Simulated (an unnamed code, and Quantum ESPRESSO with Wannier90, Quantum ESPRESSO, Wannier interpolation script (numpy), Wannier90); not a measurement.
**Do two codes agree on the Hall response of TaW?**

The same cell of TaW goes through two programs. Which numbers are robust?

Main program and level: unnamed code, and Quantum ESPRESSO with Wannier90; PBE, plane waves, spinors with spin–orbit coupling; Wannier interpolation.

### 1. Starting point

The structure is orthorhombic, space group Cmmm (No. 65). The conventional cell has a = 3.228 Å, b = 4.614 Å, c = 4.521 Å, α = 90.00°, β = 90.00°, γ = 90.00°. Nearest to Ta lie 4 W at 2.78 Å and 4 Ta at 2.82 Å. W has 4 Ta at 2.78 Å and 4 W at 2.82 Å nearest. Farther neighbours are not listed.

The cell is taken from the Materials Project. The cell comes from a database of computed structures and need not be a phase that has been made.

### 2. SCF on spinors, the unnamed code

A spin Hall current needs spin–orbit coupling here, so the states are spinors from the start. The run fixes the density and the energy scale for the windows of the Wannier step. A path through the zone is solved too, as a test for the model.

Contents of input.yaml:

```yaml
crystal:
  lattice:
    - [1.61412879, -2.3070255, 0.0]
    - [1.61412879, 2.3070255, 0.0]
    - [0.0, 0.0, 4.52139841]
  atoms:
    - { symbol: Ta, position: [0.0, 0.0, 0.0] }
    - { symbol: W, position: [0.5, 0.5, 0.5] }
kpoints:
  mp_grid: { grid: [8, 8, 5] }
  band_path:
    path:
      - [0.0, 0.0, 0.0]
      - [-0.5, 0.5, 0.0]
      - [-0.3723803206, 0.6276196794, 0.0]
      - [0.3723803206, 0.3723803206, 0.0]
      - [0.0, 0.0, 0.0]
      - [0.0, 0.0, 0.5]
    npoints: 15
scf:
  occupations: { method: fermi_dirac, width: 0.05 }
  n_extra_bands: 27
  max_iter: 120
hamiltonian:
  xc: pbe
magnetization:
  noncollinear: true
  spin_orbit: true
output:
  write_bands: true
  eigenvalues: true
checkpoint:
  write: ck
```

The run is started by

```sh
> dft run input.yaml --threads 2 --pin off --max-ram 6144MiB --backend cpu --events-out ev --progress --plain --runs-dir out
```

Numbers of over 12 decimals in the logs are rounded to 6 here.

The log of the run:

```text
scf.n_extra_bands = 27 over 27 filled bands (N_el = 27.0): the run solves 54 bands
Engine: dft, aarch64-unknown-linux-gnu
Pseudopotentials: kind: paw_fr
Pseudopotential: Ta, paw_fr, valence charge 13, recommended cutoff 420 eV (normal), Ta.paw#standard-fr
Pseudopotential: W, paw_fr, valence charge 14, recommended cutoff 420 eV (normal), W.paw#standard-fr
Functional definition: PBE
[...]
k-point 0: bands = [... 23 lower, 20.1132, 20.3072, 20.3072, 20.7974, 20.7974, 21.8826, 21.8826, 23.1571, ... 23 higher]
  k-point 1: bands = [... 23 lower, 20.1902, 20.3211, 20.3211, 20.8052, 20.8052, 20.8468, 20.8468, 22.9795, ... 23 higher]
  k-point 2: bands = [... 23 lower, 19.5120, 19.7936, 19.7936, 20.2334, 20.2334, 21.9188, 21.9188, 22.4714, ... 23 higher]
  k-point 62: bands = [... 23 lower, 18.6476, 19.7862, 19.7862, 21.3726, 21.3726, 22.0177, 22.0177, 22.7161, ... 23 higher]
[key lines of the parts left out:]
SCF converged after 8 iterations
Magnetization: |M| = 0.0000 μB,  M = (+0.0000, +0.0000, +0.0000) μB
Free energy (F): -20364.421269 eV
Fermi energy:    20.323000 eV
```

Wall time 32 s (2 threads of Arm Neoverse N1, shared host); peak memory 0.52 GiB.

This step gave:

```
Fermi energy : 20.32 eV
```

The run, held to time reversal, converged; its Fermi energy lies at 20.32 eV on this program's zero.

### 3. The Wannier set

The dense sums are done on a tight-binding model made from this coarse mesh. The frozen window covers the Fermi energy, where the model has to be best; the outer window reaches high to give the trial orbitals states to project on.

Trial orbitals: Ta 6s, Ta 6p, Ta 5d, W 6s, W 6p and W 5d (36 spinor functions). The windows are counted from the Fermi energy of the run before: outer to 37.9 eV above it, frozen to 3.0 eV.

input.yaml, the sections that differ from step 2:

```yaml
kpoints:
  mp_grid: { grid: [8, 8, 5] }
checkpoint:
  read: ck
output:
  wannier:
    kmesh: [5, 5, 3]
    projections:
      - { species: Ta, l: s, shell: 6 }
      - { species: Ta, l: p, shell: 6 }
      - { species: Ta, l: d, shell: 5 }
      - { species: W, l: s, shell: 6 }
      - { species: W, l: p, shell: 6 }
      - { species: W, l: d, shell: 5 }
    seedname: w
    disentanglement: { window: [11.75, 58.2], frozen_window: [11.75, 23.32] }
# crystal, scf, hamiltonian, magnetization: as in step 2
```

The log of the run:

```text
Ta: the file doesn't list 6p, so it is added from the neutral free atom; the dataset's partial waves leave at most 8.4e-4 of an orbital's norm unspanned inside its sphere
W: the file doesn't list 6p, so it is added from the neutral free atom; the dataset's partial waves leave at most 4.2e-4 of an orbital's norm unspanned inside its sphere
[...]
Crystal: 2 atoms, lattice volume = 33.674 Å³
[...]
k-point 0: bands = [... 23 lower, 20.1132, 20.3072, 20.3072, 20.7973, 20.7973, 21.8826, 21.8826, 23.1572, ... 23 higher]
  k-point 1: bands = [... 23 lower, 20.1902, 20.3210, 20.3210, 20.8052, 20.8052, 20.8468, 20.8468, 22.9796, ... 23 higher]
  k-point 2: bands = [... 23 lower, 19.5120, 19.7935, 19.7935, 20.2333, 20.2333, 21.9189, 21.9189, 22.4716, ... 23 higher]
  k-point 62: bands = [... 23 lower, 18.6476, 19.7863, 19.7863, 21.3727, 21.3727, 22.0177, 22.0177, 22.7161, ... 23 higher]
[key lines of the parts left out:]
SCF converged after 2 iterations
Magnetization: |M| = 0.0000 μB,  M = (+0.0000, +0.0000, +0.0000) μB
Free energy (F): -20364.421269 eV
Fermi energy:    20.322986 eV
```

Run time: 80 s. Hardware: 2 threads; peak memory 0.78 GiB.

The run wrote the overlaps, projections and energies for the next step.

### 4. Sums over the zone

Now the model is summed over the zone. Several meshes show the convergence; the finer ones use the symmetry of the state to skip equivalent points.

A script picks the subspace from the projections, lowers the spread by a short descent, and takes spin and orbital operators from the orthonormalised projections. Pairs of states closer than 0.02 eV are damped in the spin and orbital sums (the key broadening serves the optics alone). Meshes are rounded to multiples of the Wannier mesh, and the results are averaged over the point group, which imposes its zeros and equalities. The tops of the windows are set anew from the energies on the Wannier mesh. 

Contents of berry.in:

```
seed = w
model = projections
fermi_energy = 20.32300
temperature = 100
threads = 2
electrons = 11
meshes = 20 20 12  40 40 24  60 60 36
reduce_mesh = true
outer_window = 11.75 57.14
frozen_window = 11.75 23.32
subspace_iterations = 15
spread_steps = 150
start = atomic
broadening = 0.1
bands_file = bands.tsv
path = 0 0 0  -0.5 0.5 0  -0.37238032 0.62761968 0  0.37238032 0.37238032 0  0 0 0  0 0 0.5
check_window = 1.5
```

The run is started by

```sh
> python berry.py berry.in
```

The log of the run:

```text
Wannier interpolation of Berry-phase quantities

 bands 86, functions 36, k-points 75 (5 5 3), neighbours 8
 states in the outer window: 60 to 68; frozen: 10 to 18
 subspace: Omega_I = 35.7737 A^2 after 15 iterations; least singular value of the projections 4.81e-02; spread descent 150 steps; share on the trial orbitals 0.9900
 total spread 43.7196 A^2
   n      centre (A)                     spread (A^2)
   1   -0.0015   -0.0108    0.0009     1.0453
   2    0.0045   -0.6590   -0.5970     1.3313
   3   -0.0005    0.6321   -0.6080     1.3289
   4    0.0018   -0.5829    0.6312     1.3405
   5   -0.8874   -0.0005   -0.0008     1.3116
   6   -0.8852   -0.0013   -0.0036     1.3165
[...]
sums are averaged over 16 operations of the point group (8 with time reversal)
 Fermi level of the model for 11 electrons at 100 K: 20.2654 eV (-58 meV from the typed one)

 bands on the path within 1.5 eV of the Fermi level: miss against the run's own, r.m.s. 45.7 meV, largest 203 meV (730 levels)
 model ready after 46 s

 anomalous Hall conductivity at the Fermi level (S/cm)
   mesh            T = 0: yz          zx          xy    |  T: yz          zx          xy       seconds   points summed
   20   20   12          0.0         0.0         0.0  |         0.0         0.0         0.0      12.2      4800
   40   40   24          0.0         0.0         0.0  |         0.0         0.0         0.0      21.3      7875
   60   60   36          0.0         0.0         0.0  |         0.0         0.0         0.0      57.1     22575
 mesh 20 20 12: spin Hall z:xy x:yz y:zx    -484.1    -587.4    -483.1; orbital    4039.9    4509.5    4406.1; Nernst   0.000   0.000   0.000
 mesh 40 40 24: spin Hall z:xy x:yz y:zx    -501.1    -605.6    -517.9; orbital    4076.8    4573.0    4380.1; Nernst   0.000   0.000   0.000
 mesh 60 60 36: spin Hall z:xy x:yz y:zx    -519.8    -590.0    -509.7; orbital    4086.6    4570.4    4389.5; Nernst   0.000   0.000   0.000
 largest part removed by the averaging on the shifted mesh 20 20 12 (noise of model and mesh): ahc 4, shc 69, ohc 96

 at the Fermi level, T = 100 K: states below 10.999, density of states 1.532 /eV a cell
[...]
plasma energies xx yy zz (eV):    7.667    7.479    7.477
[...]
spin Hall conductivity ((hbar/e) S/cm); rows current, columns field
   x         0.0        0.0        0.0
             0.0        0.0     -590.0
             0.0      512.9        0.0
   y         0.0        0.0      692.4
             0.0        0.0        0.0
          -509.7        0.0        0.0
   z         0.0     -519.8        0.0
           756.6        0.0        0.0
             0.0        0.0        0.0
 orbital (atom-centred) Hall conductivity ((hbar/e) S/cm); rows current, columns field
   x         0.0        0.0        0.0
             0.0        0.0     4570.4
             0.0    -4772.5        0.0
   y         0.0        0.0    -4267.8
             0.0        0.0        0.0
          4389.5        0.0        0.0
   z         0.0     4086.6        0.0
         -4408.2        0.0        0.0
             0.0        0.0        0.0
[...]
done after 136 s
```

The job ended after 2.3 min (2 threads; peak memory 0.44 GiB).

Counting electrons on the dense mesh moves the Fermi energy by -58 meV from the typed one; the mesh and smearing of the self-consistent run and the miss of the model all enter. All sums of the script use the moved value.

The model follows the run's bands within 1.5 eV of the Fermi energy to 46 meV r.m.s. and 203 meV at worst, inside the 50 and 400 meV that were set as limits.

On the meshes from coarse to fine the spin Hall component z:xy at 100 K reads -484, -501 and -520 (hbar/e) S/cm. The last step changes it by about 4 %, in the same direction as the step before and not much less, so it is still drifting.

T = 100 K, mesh [60, 60, 36]. The spin Hall conductivity by shift of the Fermi energy, zero at the neutral filling; values in (hbar/e) S/cm:

| shift of the Fermi energy (eV) | z:xy | x:yz | y:zx |
| --- | --- | --- | --- |
| -1.50 | -577 | -396 | -354 |
| -1.40 | -619 | -404 | -448 |
| -1.30 | -510 | -494 | -596 |
| -1.20 | -640 | -688 | -902 |
| -1.10 | -665 | -712 | -1136 |
| -1.00 | -382 | -682 | -861 |
| -0.90 | -134 | -441 | -195 |
| -0.80 | -52.4 | -288 | 36.7 |
| -0.65 | -360 | -182 | -157 |
| -0.55 | -608 | -149 | -84.5 |
| -0.45 | -745 | -195 | -109 |
| -0.35 | -646 | -199 | -158 |
| -0.25 | -565 | -216 | -250 |
| -0.15 | -451 | -294 | -313 |
| -0.05 | -467 | -495 | -436 |
| 0.00 | -520 | -590 | -510 |
| 0.05 | -597 | -681 | -603 |
| 0.15 | -770 | -827 | -804 |
| 0.25 | -903 | -887 | -997 |
| 0.35 | -960 | -961 | -1086 |
| 0.45 | -996 | -1007 | -1134 |
| 0.55 | -969 | -952 | -1123 |
| 0.65 | -878 | -882 | -989 |
| 0.80 | -924 | -712 | -770 |
| 0.90 | -956 | -827 | -731 |
| 1.00 | -912 | -798 | -976 |
| 1.10 | -800 | -778 | -840 |
| 1.20 | -719 | -779 | -777 |
| 1.30 | -650 | -739 | -768 |
| 1.40 | -617 | -713 | -712 |
| 1.50 | -608 | -666 | -701 |

### 5. The state with spin–orbit coupling, Quantum ESPRESSO

The second program starts from the same cell.

Contents of scf.in:

```
&control
  calculation = 'scf', prefix = 'w', outdir = './tmp', pseudo_dir = './pseudo'
/
&system
  ibrav = 0, nat = 2, ntyp = 2
  ecutwfc = 63
  occupations = 'smearing', smearing = 'gauss', degauss = 0.009996
  nbnd = 55
  noncolin = .true., lspinorb = .true.
/
&electrons
  conv_thr = 1e-09, mixing_beta = 0.4, mixing_mode = 'plain', electron_maxstep = 100
/
CELL_PARAMETERS angstrom
 1.61412879 -2.30702550 0.00000000
 1.61412879 2.30702550 0.00000000
 0.00000000 0.00000000 4.52139841
ATOMIC_SPECIES
 Ta 1.0 Ta.upf
 W 1.0 W.upf
ATOMIC_POSITIONS crystal
 Ta 0.00000000 0.00000000 0.00000000
 W 0.50000000 0.50000000 0.50000000
K_POINTS automatic
 10 10 6 0 0 0
```

The run is started by

```sh
> OMP_NUM_THREADS=1 mpirun -n 2 pw.x -nk 2 -in scf.in > scf.out
```

The log of the run:

```text
[excerpt: banner, timings and solver notes left out]
Program PWSCF v.7.5 starts
     bravais-lattice index     =            0
     lattice parameter (alat)  =       5.3208  a.u.
     unit-cell volume          =     227.2427 (a.u.)^3
     number of atoms/cell      =            2
     number of atomic types    =            2
     number of electrons       =        27.00
     number of Kohn-Sham states=           55
[...]
Called by electrons:
     Called by c_bands:
     Called by *egterg:
     Called by h_psi:
     General routines
     Parallel routines
=------------------------------------------------------------------------------=
   JOB DONE.
=------------------------------------------------------------------------------=
=------------------------------------------------------------------------------=
   JOB DONE.
=------------------------------------------------------------------------------=
[key lines of the parts left out:]
!    total energy              =    -282.47929101 Ry
the Fermi energy is    20.1134 ev
convergence has been achieved in   9 iterations
```

This step gave:

```yaml
fermi_energy: 20.11 eV
```

The run, held to time reversal, converged; its Fermi energy lies at 20.11 eV on this program's zero.

### 6. Non-self-consistent run

This interface needs every point of a uniform mesh, without symmetry, and many empty states for the outer window.

Contents of nscf.in:

```
&control
  calculation = 'nscf', prefix = 'w', outdir = './tmp', pseudo_dir = './pseudo', verbosity = 'low'
/
&system
  ibrav = 0, nat = 2, ntyp = 2
  ecutwfc = 63
  occupations = 'smearing', smearing = 'gauss', degauss = 0.009996
  nbnd = 90
  noncolin = .true., lspinorb = .true.
  nosym = .true., noinv = .true.
/
&electrons
  conv_thr = 1e-09, mixing_beta = 0.4, mixing_mode = 'plain', electron_maxstep = 100, diago_full_acc = .true.
/
CELL_PARAMETERS angstrom
 1.61412879 -2.30702550 0.00000000
 1.61412879 2.30702550 0.00000000
 0.00000000 0.00000000 4.52139841
ATOMIC_SPECIES
 Ta 1.0 Ta.upf
 W 1.0 W.upf
ATOMIC_POSITIONS crystal
 Ta 0.00000000 0.00000000 0.00000000
 W 0.50000000 0.50000000 0.50000000
K_POINTS crystal
75
 0.0000000000 0.0000000000 0.0000000000 0.01333333
 0.0000000000 0.0000000000 0.3333333333 0.01333333
 0.0000000000 0.0000000000 0.6666666667 0.01333333
 ... (the rest of the uniform mesh)
```

The run is started by

```sh
> OMP_NUM_THREADS=1 mpirun -n 2 pw.x -nk 2 -in nscf.in > nscf.out
```

The log of the run:

```text
[excerpt: banner, timings and solver notes left out]
[banner, memory and clock lines left out]
     bravais-lattice index     =            0
     lattice parameter (alat)  =       5.3208  a.u.
     unit-cell volume          =     227.2427 (a.u.)^3
     number of atoms/cell      =            2
     number of atomic types    =            2
     number of electrons       =        27.00
     number of Kohn-Sham states=           90
     kinetic-energy cutoff     =      63.0000  Ry
     charge density cutoff     =     252.0000  Ry
[...]
44.1551  44.1551  45.3310  45.3310  47.3367  47.3367  48.2922  48.2922
    48.8506  48.8506  49.2762  49.2762  50.3156  50.3156  52.5376  52.5376
    54.1991  54.1991  54.4545  54.4545  54.8738  54.8738  55.3429  55.3429
    59.7595  59.7595  60.3704  60.3704  61.3919  61.3919  61.6780  61.6780
    62.8677  62.8677
     the Fermi energy is    20.1667 ev
     (compare with:    20.1134 eV, computed in scf)
     XML data file, pseudopotentials, collected wavefunctions
```

### 7. The interface to Wannier90

Overlaps between neighbouring points give spreads and the position operator; the spin matrices serve the spin current.

Contents of pw2wan.in:

```
&inputpp
  outdir = './tmp', prefix = 'w', seedname = 'w'
  write_mmn = .true., write_amn = .true., write_spn = .true., spn_formatted = .true.
/
```

The run is started by

```sh
> OMP_NUM_THREADS=1 mpirun -n 2 pw2wannier90.x -in pw2wan.in > pw2wannier90.out
```

The log of the run:

```text
[excerpt: banner, timings and solver notes left out]
[banner, memory and clock lines left out]
     Reading nscf_save data
     ./tmp/w.save/
     IMPORTANT: XC functional enforced from input :
     Exchange-correlation= PBE
                           (   1   4   3   4   0   0   0)
     Any further DFT definition will be discarded
     Please, verify this is what you really want
     Reading collected, re-writing distributed wavefunctions
      Spin CASE ( non-collinear )
  Wannier mode is: standalone
  -----------------
  *** Reading nnkp
  -----------------
[...]
0.000000    0.000000    0.000000  1  1  1    1.000000
[... cut ...]
  *** Compute  A projections
  Number of local k points =       75
  AMN calculated
  ---------------
  *** Compute  M
  ---------------
  Number of local k points =       75
  MMN calculated
  ------------------
  *** Compute  Spin
  ------------------
  Number of local k points =       75
  SPIN calculated
  *** Orbital terms are not computed
  *** SHC terms are not computed
  ----------------
  *** Write bands
  ----------------
  *** Plot info is not printed
  *** Parity info is not printed
  ------------
  *** Stop pp
  ------------
     Internal routines:
     Internal routines:
```

### 8. Subspace and localisation

Wannier90 first disentangles the subspace, then fixes the gauge.

Contents of w.win:

```
num_wann = 36
num_bands = 74
exclude_bands = 1-16
dis_win_max = 61.29
dis_froz_max = 23.11
dis_num_iter = 200
dis_conv_tol = 1e-7
dis_mix_ratio = 0.8
num_iter = 200
conv_tol = 1e-6
conv_window = 4
num_print_cycles = 50
guiding_centres = true
spinors = true
spn_formatted = true
write_u_matrices = true
begin projections
f=0.000000,0.000000,0.000000:s;p;d
f=0.500000,0.500000,0.500000:s;p;d
end projections
begin unit_cell_cart
ang
 1.61412879 -2.30702550 0.00000000
 1.61412879 2.30702550 0.00000000
 0.00000000 0.00000000 4.52139841
end unit_cell_cart
begin atoms_frac
Ta 0.00000000 0.00000000 0.00000000
W 0.50000000 0.50000000 0.50000000
end atoms_frac
mp_grid = 5 5 3
begin kpoints
 0.0000000000 0.0000000000 0.0000000000
 0.0000000000 0.0000000000 0.3333333333
 0.0000000000 0.0000000000 0.6666666667
 ... (the rest of the uniform mesh)
end kpoints
```

The run is started by

```sh
> OMP_NUM_THREADS=1 mpirun -n 2 wannier90.x w > wannier90.out
```

The log of the run:

```text
[excerpt: banners, tables of k-points and intermediate centres left out]
                                    SYSTEM
                                    ------
                              Lattice Vectors (Ang)
                    a_1     1.614129  -2.307025   0.000000
                    a_2     1.614129   2.307025   0.000000
                    a_3     0.000000   0.000000   4.521398
                   Unit Cell Volume:      33.67389  (Ang^3)
                        Reciprocal-Space Vectors (Ang^-1)
                    b_1     1.946309  -1.361750   0.000000
[...]
 All done: wannier90 exiting
```

Wannier90's subspace iteration was stopped at its cap, which is common practice; the check of the interpolation is the first test of the model.

This step gave:

```yaml
gauge_invariant_spread: 33.93 Å²
diagonal_spread: 0.005617 Å²
off_diagonal_spread: 6.652 Å²
total_spread: 40.59 Å²
```

Interpolated by postw90 (geninterp) along a path through the zone, the model misses the run's bands near the Fermi energy by 42 meV r.m.s. (188 meV at most).

[end of part 1 of 2]

[Logs and program files are shortened in this print: banners, set-up blocks, solver, clock and traceback lines can be left out without a mark of their own.]

[Logs are printed without paths, hosts, clocks, repeated set-up lines and the standing remarks that a program may print on its own settings, such as how far it seeks lower states.]

[Hosts, paths, dates, database ids (printed as entryN), source tags and the programs' standing remarks are cut or masked in the printed files.]

[Where a cell is said to come from a database of computed structures, the database is the Materials Project.]

[Lattice constants of own cells that a recipe calls measured were typed without a cited source.]
